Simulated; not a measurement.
# Si_i (8-fold void) (+1) in a 72-atom cell of SiO2 (P3_121)

Wanted: the geometry of Si_i (8-fold void) at charge +1 in SiO2 (P3_121), and the states that it brings. We take a cell of 72 host atoms with 1 Si put in.

Method: plane-wave PAW DFT, r2SCAN; relaxation and single points of a defect supercell at fixed charge in a uniform background.

### Step 1. Set-up

The cell holds 73 atoms: 25 Si and 48 O. Its edges and angles: a = 9.842 Å, b = 9.842 Å, c = 10.833 Å, α = 90.0°, β = 90.0°, γ = 120.0°. It derives from SiO2 (space group P3_121). Nearest the centre at fractional (1.000, 0.173, 0.083): Si73 at 0.00 Å, O54 at 2.26 Å, O6 at 2.26 Å, O59 at 2.27 Å, O7 at 2.27 Å, O13 at 2.39 Å, O44 at 2.39 Å, Si1 at 2.47 Å. The cell carries charge +1.

Known beforehand: the electronic dielectric constant, (2.49, 2.49, 2.52), and the static one, (4.64, 4.64, 4.86), computed on the host (DFPT, PBEsol, on the r2SCAN cell), and a cell off the functional's own equilibrium shifts the ionic part.

The cell's shortest repeat is 9.8 Å.

The total moment is held at 1 μB.

### Step 2. Relaxation, r2SCAN

Random displacements of about 0.05 Å break the site symmetry at the start, so that the relaxation can reach a distorted minimum if there is one. Forces are taken at one point at (¼, ¼, ¼). The cell holds 1 electron fewer than the neutral one, with a uniform background that keeps it neutral on the whole. The electron count is odd, so at least one spin is unpaired; this run locks the moment at 1 μB.

qp1_M1.relax/input.yaml reads:

```yaml
crystal:
  lattice:
    - [9.84220413, 0.0, 0.0]
    - [-4.92110207, 8.52359881, 0.0]
    - [0.0, 0.0, 10.83306953]
  atoms:
    - { symbol: Si, position: [0.26551436, 0.26551436, 0.0] }
    - { symbol: Si, position: [0.0, 0.23448564, 0.33333333] }
    - { symbol: Si, position: [0.23448564, 0.0, 0.16666667] }
    - { symbol: O, position: [0.13451903, 0.2066065, 0.39229212] }
    - { symbol: O, position: [0.2933935, 0.42791253, 0.05895878] }
    - { symbol: O, position: [0.07208747, 0.36548097, 0.22562545] }
    - { symbol: O, position: [0.2066065, 0.13451903, 0.10770788] }
    - { symbol: O, position: [0.36548097, 0.07208747, 0.27437455] }
    - { symbol: O, position: [0.42791253, 0.2933935, 0.44104122] }
    - { symbol: Si, position: [0.26551436, 0.26551436, 0.5] }
    - { symbol: Si, position: [0.0, 0.23448564, 0.83333333] }
    - { symbol: Si, position: [0.23448564, 0.0, 0.66666667] }
    - { symbol: O, position: [0.13451903, 0.2066065, 0.89229212] }
    - { symbol: O, position: [0.2933935, 0.42791253, 0.55895878] }
    - { symbol: O, position: [0.07208747, 0.36548097, 0.72562545] }
    - { symbol: O, position: [0.2066065, 0.13451903, 0.60770788] }
    - { symbol: O, position: [0.36548097, 0.07208747, 0.77437455] }
    - { symbol: O, position: [0.42791253, 0.2933935, 0.94104122] }
    - { symbol: Si, position: [0.26551436, 0.76551436, 0.0] }
    - { symbol: Si, position: [0.0, 0.73448564, 0.33333333] }
    - { symbol: Si, position: [0.23448564, 0.5, 0.16666667] }
    - { symbol: O, position: [0.13451903, 0.7066065, 0.39229212] }
    - { symbol: O, position: [0.2933935, 0.92791253, 0.05895878] }
    - { symbol: O, position: [0.07208747, 0.86548097, 0.22562545] }
    - { symbol: O, position: [0.2066065, 0.63451903, 0.10770788] }
    - { symbol: O, position: [0.36548097, 0.57208747, 0.27437455] }
    - { symbol: O, position: [0.42791253, 0.7933935, 0.44104122] }
    - { symbol: Si, position: [0.26551436, 0.76551436, 0.5] }
    - { symbol: Si, position: [0.0, 0.73448564, 0.83333333] }
    - { symbol: Si, position: [0.23448564, 0.5, 0.66666667] }
    - { symbol: O, position: [0.13451903, 0.7066065, 0.89229212] }
    - { symbol: O, position: [0.2933935, 0.92791253, 0.55895878] }
    - { symbol: O, position: [0.07208747, 0.86548097, 0.72562545] }
    - { symbol: O, position: [0.2066065, 0.63451903, 0.60770788] }
    - { symbol: O, position: [0.36548097, 0.57208747, 0.77437455] }
    - { symbol: O, position: [0.42791253, 0.7933935, 0.94104122] }
    - { symbol: Si, position: [0.76551436, 0.26551436, 0.0] }
    - { symbol: Si, position: [0.5, 0.23448564, 0.33333333] }
    - { symbol: Si, position: [0.73448564, 0.0, 0.16666667] }
    - { symbol: O, position: [0.63451903, 0.2066065, 0.39229212] }
    - { symbol: O, position: [0.7933935, 0.42791253, 0.05895878] }
    - { symbol: O, position: [0.57208747, 0.36548097, 0.22562545] }
    - { symbol: O, position: [0.7066065, 0.13451903, 0.10770788] }
    - { symbol: O, position: [0.86548097, 0.07208747, 0.27437455] }
    - { symbol: O, position: [0.92791253, 0.2933935, 0.44104122] }
    - { symbol: Si, position: [0.76551436, 0.26551436, 0.5] }
    - { symbol: Si, position: [0.5, 0.23448564, 0.83333333] }
    - { symbol: Si, position: [0.73448564, 0.0, 0.66666667] }
    - { symbol: O, position: [0.63451903, 0.2066065, 0.89229212] }
    - { symbol: O, position: [0.7933935, 0.42791253, 0.55895878] }
    - { symbol: O, position: [0.57208747, 0.36548097, 0.72562545] }
    - { symbol: O, position: [0.7066065, 0.13451903, 0.60770788] }
    - { symbol: O, position: [0.86548097, 0.07208747, 0.77437455] }
    - { symbol: O, position: [0.92791253, 0.2933935, 0.94104122] }
    - { symbol: Si, position: [0.76551436, 0.76551436, 0.0] }
    - { symbol: Si, position: [0.5, 0.73448564, 0.33333333] }
    - { symbol: Si, position: [0.73448564, 0.5, 0.16666667] }
    - { symbol: O, position: [0.63451903, 0.7066065, 0.39229212] }
    - { symbol: O, position: [0.7933935, 0.92791253, 0.05895878] }
    - { symbol: O, position: [0.57208747, 0.86548097, 0.22562545] }
    - { symbol: O, position: [0.7066065, 0.63451903, 0.10770788] }
    - { symbol: O, position: [0.86548097, 0.57208747, 0.27437455] }
    - { symbol: O, position: [0.92791253, 0.7933935, 0.44104122] }
    - { symbol: Si, position: [0.76551436, 0.76551436, 0.5] }
    - { symbol: Si, position: [0.5, 0.73448564, 0.83333333] }
    - { symbol: Si, position: [0.73448564, 0.5, 0.66666667] }
    - { symbol: O, position: [0.63451903, 0.7066065, 0.89229212] }
    - { symbol: O, position: [0.7933935, 0.92791253, 0.55895878] }
    - { symbol: O, position: [0.57208747, 0.86548097, 0.72562545] }
    - { symbol: O, position: [0.7066065, 0.63451903, 0.60770788] }
    - { symbol: O, position: [0.86548097, 0.57208747, 0.77437455] }
    - { symbol: O, position: [0.92791253, 0.7933935, 0.94104122] }
    - { symbol: Si, position: [1.0, 0.173454, 0.083333] }
  host:
    repeats: [2, 2, 2]
    atoms:
      - { symbol: Si, position: [0.53102872, 0.53102872, 0.0] }
      - { symbol: Si, position: [0.0, 0.46897128, 0.66666667] }
      # ... 7 more atoms of the perfect host
total_charge: 1
basis:
  ecutwfc: 500
  xc_grid: 2
hamiltonian:
  xc: r2scan
  pseudopotentials: { kind: paw, paw: { folder: soft_1 } }
kpoints:
  mp_grid: { grid: [1, 1, 1], shift: [0.25, 0.25, 0.25] }
magnetization:
  spin_polarized: true
  initial_magnetization: 1
  spin_locking: { lock_magnetization: hard }
scf:
  occupations: { method: fixed }
  max_iter: 80
output:
  forces: true
  charged_corrections:
    epsilon: [2.49, 2.49, 2.52]
    static_epsilon: [4.64, 4.64, 4.86]
    defect_position: [1.0, 0.173454, 0.083333]
relax:
  f_tol: 0.02
  max_steps: 80
  random_displacement: { amplitude: 0.05, seed: 8026 }
checkpoint:
  write: "../qp1_M1.relax.run"
  compress: false
  write_wavefunctions: true
  write_every: 100000
```

On the command line:

```sh
$ dft run input.yaml --threads 8 --pin off --max-ram 22609MiB --backend cpu --events-out ev --progress --plain --runs-dir out
```

Numbers of over 12 decimals in the logs are rounded to 6 here.

Log:

```text
[... repeated set-up lines and file paths are left out, and long positions are rounded to six places ...]
Warning: This run holds its total moment fixed (magnetization.spin_locking.lock_magnetization: hard) and mixes its density by anderson or broyden (scf.mixing.algorithm, typed or taken by auto). [...]
Engine: dft, aarch64-unknown-linux-gnu
Pseudopotentials: kind: paw
Pseudopotential: Si, paw, valence charge 4, recommended cutoff 500 eV (meta_gga), soft_1/Si.paw
Pseudopotential: O, paw, valence charge 6, recommended cutoff 500 eV (meta_gga), soft_1/O.paw
Functional definition: r2SCAN
  parameter k0 = 0.174
  parameter k1 = 0.065
  parameter a1 = 4.9479
  exchange = r2scan_x(k0 = k0, k1 = k1, a1 = a1)
  correlation = r2scan_c
Crystal: 73 atoms, lattice volume = 908.797 Å³
Basis set: ecut = 500 eV, 23025 PW (Γ), exchange–correlation on 144×144×160 points (8 copies of the dense FFT grid, shifted against one another)
Bands: 267, of which v1, the nominal top of the filled ones, is band 194 counted from 1 (193 counted from 0)
Symmetry: 1 space group operations
k-points: 1
Non-local potential: Si, projectors of the file, l = 0: 2, l = 1: 2, l = 2: 1
Non-local potential: O, projectors of the file, l = 0: 2, l = 1: 2, l = 2: 1
PAW form: soft (Blöchl's): semilocal exchange-correlation on the pseudo side does not see the compensation charge
PAW frozen core: Si, regenerated for the run's functional (the file was generated under x = pbe(κ = 0.804, μ = 0.219515), c = pbe(β = 0.066725))
PAW frozen core: O, regenerated for the run's functional (the file was generated under x = pbe(κ = 0.804, μ = 0.219515), c = pbe(β = 0.066725))
PAW one-centre angular grid: Si, 302 points (default); XC on 160 Gauss nodes
PAW one-centre angular grid: O, 302 points (default); XC on 160 Gauss nodes
Initial density: superposition of atomic densities (chi_scale 0.1, normalization cell, long waves kept (reshape's long-wave potential 0.30 eV rms))
Starting moments: Σ|m| = 1 μB on 73 of 73 sites
Initial wavefunctions: pseudopotential atomic-orbital guess
Functional: x = r2scan, c = r2scan; τ floored in thin density (d = 2e-4 eV/Å³)
SCF iter   1: F=—  HF=-43388.228157 eV  |F-HF|=—  |Δ(HF+E_count)|=         —  Δρ=6.77e-2 (↑6.73e-2 ↓6.77e-2)  dr2=1.50e2  dr2_τ=4.25e0  dr2_m=1.43e-1  M=1.000 μB ∫|m|=1.041 μB  β_m=1.20  ethr=3.10e-3  ⟨swp⟩=5.0  Hψ=1758  notcnv=0  defer=142
preconditioner: auto → Resta (q_TF=auto, 2.366 Å⁻¹)  ε∞=2.9  [insulator: Δε(μ)=1.238 eV  Ē_g=15.208 eV  n_scr=212 (ndim 8)  ℏωp=21.0 eV  f_vac=0.003  ε∞_Penn≈2.9]
spin=Collinear: Resta preconditioning applied to the charge; magnetization (m = ρ↑ − ρ↓) channel mixes plain (no charge-response kernel on spin).
SCF iter   2: F=—  HF=-43358.613108 eV  |F-HF|=—  |Δ(HF+E_count)|=    2.96e1  Δρ=3.33e-2 (↑3.33e-2 ↓3.31e-2)  dr2=3.87e1  dr2_τ=4.41e-1  dr2_m=4.99e-3  M=1.000 μB ∫|m|=1.173 μB  β_m=1.20  ethr=3.10e-3  ⟨swp⟩=3.0  Hψ=955  notcnv=0  defer=142  κ⁻¹=1.0e0(r=1)
SCF iter   3: F=—  HF=-43355.415012 eV  |F-HF|=—  |Δ(HF+E_count)|=    3.20e0  Δρ=1.66e-2 (↑1.65e-2 ↓1.66e-2)  dr2=5.28e0  dr2_τ=8.93e-2  dr2_m=2.39e-3  M=1.000 μB ∫|m|=1.244 μB  β_m=1.20  ethr=3.10e-3  ⟨swp⟩=3.0  Hψ=862  notcnv=0  defer=142  κ⁻¹=4.9e-2(r=2)
SCF iter   4: F=—  HF=-43355.967861 eV  |F-HF|=—  |Δ(HF+E_count)|=   5.53e-1  Δρ=1.03e-2 (↑1.03e-2 ↓1.02e-2)  dr2=1.72e0  dr2_τ=3.86e-2  dr2_m=9.82e-4  M=1.000 μB ∫|m|=1.221 μB  β_m=1.20  ethr=1.37e-3  ⟨swp⟩=2.0  Hψ=484  notcnv=0  defer=142  κ⁻¹=7.4e-3(r=3)
SCF iter   5: F=—  HF=-43356.244569 eV  |F-HF|=—  |Δ(HF+E_count)|=   2.77e-1  Δρ=1.32e-3 (↑1.32e-3 ↓1.30e-3)  dr2=4.71e-2  dr2_τ=1.04e-3  dr2_m=9.09e-4  M=1.000 μB ∫|m|=1.190 μB  β_m=1.20  ethr=4.46e-4  ⟨swp⟩=3.5  Hψ=806  notcnv=0  defer=143  κ⁻¹=2.2e-4(r=4)
SCF iter   6: F=—  HF=-43356.260483 eV  |F-HF|=—  |Δ(HF+E_count)|=   1.59e-2  Δρ=9.24e-4 (↑9.09e-4 ↓9.24e-4)  dr2=2.15e-2  dr2_τ=4.95e-4  dr2_m=1.20e-4  M=1.000 μB ∫|m|=1.180 μB  β_m=1.20  ethr=1.22e-5  ⟨swp⟩=2.5  Hψ=629  notcnv=0  defer=143  κ⁻¹=9.3e-5(r=5)
SCF iter   7: F=—  HF=-43356.273319 eV  |F-HF|=—  |Δ(HF+E_count)|=   1.28e-2  Δρ=2.97e-4 (↑2.97e-4 ↓2.96e-4)  dr2=1.83e-3  dr2_τ=4.69e-5  dr2_m=3.48e-5  M=1.000 μB ∫|m|=1.183 μB  β_m=1.20  ethr=5.56e-6  ⟨swp⟩=3.0  Hψ=747  notcnv=0  defer=143  κ⁻¹=1.1e-5(r=6)
SCF iter   8: F=—  HF=-43356.275196 eV  |F-HF|=—  |Δ(HF+E_count)|=   1.88e-3  Δρ=1.71e-4 (↑1.67e-4 ↓1.71e-4)  dr2=7.17e-4  dr2_τ=1.24e-5  dr2_m=4.63e-6  M=1.000 μB ∫|m|=1.179 μB  β_m=1.20  ethr=4.72e-7  ⟨swp⟩=2.5  Hψ=808  notcnv=0  defer=143  κ⁻¹=4.1e-6(r=7)
SCF iter   9: F=—  HF=-43356.275710 eV  |F-HF|=—  |Δ(HF+E_count)|=   5.14e-4  Δρ=6.69e-5 (↑6.69e-5 ↓6.49e-5)  dr2=1.19e-4  dr2_τ=2.05e-6  dr2_m=9.60e-7  M=1.000 μB ∫|m|=1.180 μB  β_m=1.20  ethr=1.85e-7  ⟨swp⟩=2.5  Hψ=694  notcnv=0  defer=143  κ⁻¹=6.3e-7(r=8)
SCF iter  10: F=—  HF=-43356.275796 eV  |F-HF|=—  |Δ(HF+E_count)|=   8.66e-5  Δρ=2.92e-5 (↑2.75e-5 ↓2.92e-5)  dr2=1.87e-5  dr2_τ=4.49e-7  dr2_m=3.41e-7  M=1.000 μB ∫|m|=1.180 μB  β_m=1.20  ethr=3.06e-8  ⟨swp⟩=2.0  Hψ=691  notcnv=0  defer=143  κ⁻¹=6.8e-7(r=8)
[...]
relax step  11: F+E_penalty+E_count = -43361.22184389 eV  Δ(F+E_penalty+E_count) = -6.991e-3 eV  max|allowed force component| = 3.529e-2 eV/Å  Δτ_max = 0.0452 Å  (9 SCF iters, dr2 threshold 1.05e-6 eV, accepted)
[...]
relax step  12: F+E_penalty+E_count = -43361.22206187 eV  Δ(F+E_penalty+E_count) = -2.180e-4 eV  max|allowed force component| = 1.079e-2 eV/Å  Δτ_max = 0.0087 Å  (8 SCF iters, accepted)
NSCF: frozen V_eff on 1 k-points
the band table was solved once a step of the walk had ended and its energy, with any forces and stress, was formed, with the checks that follow a solve (2934 applications of the Hamiltonian). They found nothing against the state; [...]
iter 1 solved again at ethr=1.11e-11 eV; its pass at ethr=3.10e-3 eV (dr2=4.31e-8 eV) is discarded
SCF iter   1: F=—  HF=-43361.222062 eV  |F-HF|=—  |Δ(HF+E_count)|=         —  Δρ=1.41e-6 (↑1.41e-6 ↓1.37e-6)  dr2=4.31e-8  dr2_τ=9.13e-10  dr2_m=3.57e-10  M=1.000 μB ∫|m|=1.228 μB  β_m=1.20  ethr=1.11e-11  ⟨swp⟩=1.0  Hψ=1490  notcnv=0
SCF iter   2: F=-43361.222062 eV  HF=-43361.222062 eV  |F-HF|=2.22e-8  |Δ(HF+E_count)|=   1.61e-8  Δρ=1.02e-6 (↑1.01e-6 ↓1.02e-6)  dr2=2.42e-8  dr2_τ=5.15e-10  dr2_m=2.11e-11  M=1.000 μB ∫|m|=1.228 μB  ethr=1.11e-11  ⟨swp⟩=3.0  Hψ=1027  notcnv=0
SCF 13 converged in 2 iterations: F = -43361.222062 eV  dr2 = 2.42e-8
NSCF: frozen V_eff on 1 k-points
the band table was solved once a step of the walk had ended and its energy, with any forces and stress, was formed, with the checks that follow a solve (1881 applications of the Hamiltonian). They found nothing against the state; [...]
SCF converged after 2 iterations
Stability not checked: this state was not tested for a lower state beside it, because the mixer in use, unlike msr1, does not test its closes by its own steps (another_mixer; see scf.mixing.algorithm and scf.lower_state_search)
Magnetization: 1.0000 μB (194.0000 up, 193.0000 down)
Absolute magnetization: 1.2331 μB (∫|ρ↑−ρ↓|, with the PAW one-centre terms)
Spin contamination: 0.0234 ħ² per cell (⟨S²⟩ above its minimum at these occupations)
Per-site moments (μB) at R_I (Å): [(0.00350657, 0.667437), (0.000288372, 0.656692), (0.000899067, 0.660766), [... 70 left out ...]
Free energy (F): -43361.222062 eV
Harris-Foulkes:  -43361.222062 eV  (|F-HF|=2.22e-8)
Internal energy: -43361.222062 eV  (E = F + TS)
E sigma→0 (E₀):  -43361.222062 eV
Fermi energy:    5.809877 (↑ 5.809877, ↓ 3.762469) eV
--- Per-component energies (eV) ---
  E_band       = -1861.137420
  E_kinetic    = 9433.595673
  E_local      = -23298.632138  (includes V_loc(G=0)·N_el)
  E_nonlocal   = 3011.111005
  E_hartree    = 8567.700796
  E_xc         = -4767.692399
  E_vxc        = -6264.189693  (∫ρ·V_xc dr)
  E_paw        = -20919.979758  (= ΣΔE_a)
  E_vpaw       = -2268.576990  (= ΣTr[D̂ρ^β])
  E_aug_tail   = 0.013549  (compensation charges beyond the density's cutoff)
  E_vtau       = 390.140576  (kinetic-family band-sum trace: ∫τ·v_τ [+ j·A + Jᵃ·Aᵃ] dr)
  E_ewald      = -15383.894788
  E_core_change = -3.444001  (= ΣΔE_core)
  E_smearing   = -0.000000  (= −TS)
  E_closure    = -0.000000  (closes the sum)
  E_deformation_potential = 12.126989  (in the stress; not in F)
  Σ components = -43361.222062   (vs F -43361.222062, Δ=0.00e0)
--- Forces (eV/Å), atoms counted from 1 ---
  atom   1  Si    -0.00321891    -0.00370715    -0.00246309
  atom   2  Si     0.00025351     0.00314305     0.00055942
  [... 2 atoms left out ...]
  atom   5  O     -0.00202467    -0.00250211     0.00793123
  atom   6  O      0.00206707     0.00038559    -0.00774880
  atom   7  O     -0.00365099     0.00771772    -0.00368332
  [... 5 atoms left out ...]
  atom  13  O     -0.00257531     0.00174524     0.00055847
  [... 25 atoms left out ...]
  atom  39  Si     0.01077136     0.00792010     0.00043375
  [... 4 atoms left out ...]
  atom  44  O     -0.00232011    -0.00102141     0.00521876
  [... 9 atoms left out ...]
  atom  54  O     -0.00313512     0.00458246    -0.00991417
  [... 4 atoms left out ...]
  atom  59  O     -0.00565502    -0.00964965     0.00089135
  [... 13 atoms left out ...]
  atom  73  Si    -0.00899528    -0.00370267    -0.00301807
  max |Σ_I F_I| component: 1.73e-3 eV/Å
--- Charged-cell corrections in eV (Makov–Payne, q = +1.000 e, ε = [4.640, 4.640, 4.860]) ---
  F (periodic)     = -43361.222062  (uncorrected; the corrections below are reported, never added to it)
  E_corr1          = +0.447975  (monopole, q²α_M/2ε̄L, of the cell on which ε is isotropic)
  F Makov-Payne    = -43360.774087  (F + E_corr1; no measured alignment; for a localised charge, not one spread in a band: unchecked)
  no potential alignment in this run, which stands beside a crystal: run the host's input off dft write-host-input, and read the two finished runs by dft place-levels (neither reads a slab, a wire or a sheet, whose cell leaves a vacuum)
--- Band table (eV) ---
  k-point 0 ↑: bands = ["-18.5718", "-18.3406", "-17.8525", "-17.7531", [... 259 left out ...] "15.1417", "15.1671", "15.1968", "15.2587"]
  k-point 0 ↓: bands = ["-18.5337", "-18.3191", "-17.8297", "-17.7452", [... 259 left out ...] "15.1686", "15.1892", "15.2381", "15.3040"]
--- Relaxed structure (12 steps of the walk, 12 accepted, 0 SCFs on fresh bases) ---
  F+E_penalty+E_count = -43361.22206187 eV   max|allowed force component| = 1.079e-2 eV/Å
  atoms:
    - { symbol: Si, position: [0.288047, 0.273594, -0.004215] }
    - { symbol: Si, position: [-0.017972, 0.220777, 0.341441] }
    [... 2 atoms left out ...]
    - { symbol: O, position: [0.322044, 0.432927, 0.069318] }
    - { symbol: O, position: [0.067132, 0.333448, 0.211122] }
    - { symbol: O, position: [0.252526, 0.136154, 0.094297] }
    [... 5 atoms left out ...]
    - { symbol: O, position: [0.170569, 0.233113, 0.873910] }
    [... 25 atoms left out ...]
    - { symbol: Si, position: [0.711785, -0.015106, 0.171113] }
    [... 4 atoms left out ...]
    - { symbol: O, position: [0.829975, 0.063095, 0.292096] }
    [... 9 atoms left out ...]
    - { symbol: O, position: [0.933851, 0.266762, 0.955421] }
    [... 4 atoms left out ...]
    - { symbol: O, position: [0.748712, 0.883749, 0.073267] }
    [... 13 atoms left out ...]
    - { symbol: Si, position: [1.001351, 0.177788, 0.083224] }
```

Run time: 5.4 min. Hardware: 8 threads of Arm Neoverse V2, shared host; peak memory 3.7 GiB; 35 min of CPU time.

The steps of the relaxation:

```
step  energy less that of the first step (eV)  largest force component (eV/Å)
   1                                   0.0000                          4.5102
   2                                  -2.5392                          2.6284
   3                                  -4.2105                          0.6076
   4                                  -4.5882                          0.9584
   5                                  -4.7179                          0.5192
   6                                  -4.7660                          0.9567
   7                                  -4.8508                          0.6574
   8                                  -4.8712                          0.5455
   9                                  -4.9343                          0.2090
  10                                  -4.9390                          0.0844
  11                                  -4.9460                          0.0353
  12                                  -4.9462                          0.0108
```

The atoms that moved most (Å, from the sites as typed, ahead of the random displacement, the mean shift of all atoms taken out):

```
atom      dx      dy      dz  length
  O7   0.443   0.012  -0.146   0.466
 O59  -0.224  -0.378   0.155   0.466
 O13   0.223   0.224  -0.199   0.374
 O44  -0.307  -0.078   0.192   0.370
 O61   0.024  -0.292  -0.173   0.340
 O23   0.239  -0.161   0.171   0.335
 O54   0.188  -0.229   0.155   0.335
  O6   0.108  -0.275  -0.157   0.335
```

The largest force component ends at 0.0108 eV/Å, within the tolerance of 0.02 eV/Å. The energy fell by 4.95 eV, counted from the randomly displaced start.

Neighbours of Si73 at the end:

```
atom  distance (Å)
  O6         1.922
 O54         1.925
 Si1         2.662
Si39         2.687
 O13         2.703
  O7         2.703
 O44         2.708
 O59         2.715
```

(Part 1 of 2 ends here.)

[Logs are printed without paths, hosts, clocks, repeated set-up lines and the standing remarks that a program may print on its own settings, such as how far it seeks lower states.]

[Hosts, paths, dates, database ids (printed as entryN), source tags and the programs' standing remarks are cut or masked in the printed files.]

[A defect's name tells the site on which it was built; relaxed atoms can leave that site.]

[For some hosts the program warned that the k-mesh of the response run may be too coarse for force constants and the static dielectric constant; such warnings are not shown here.]
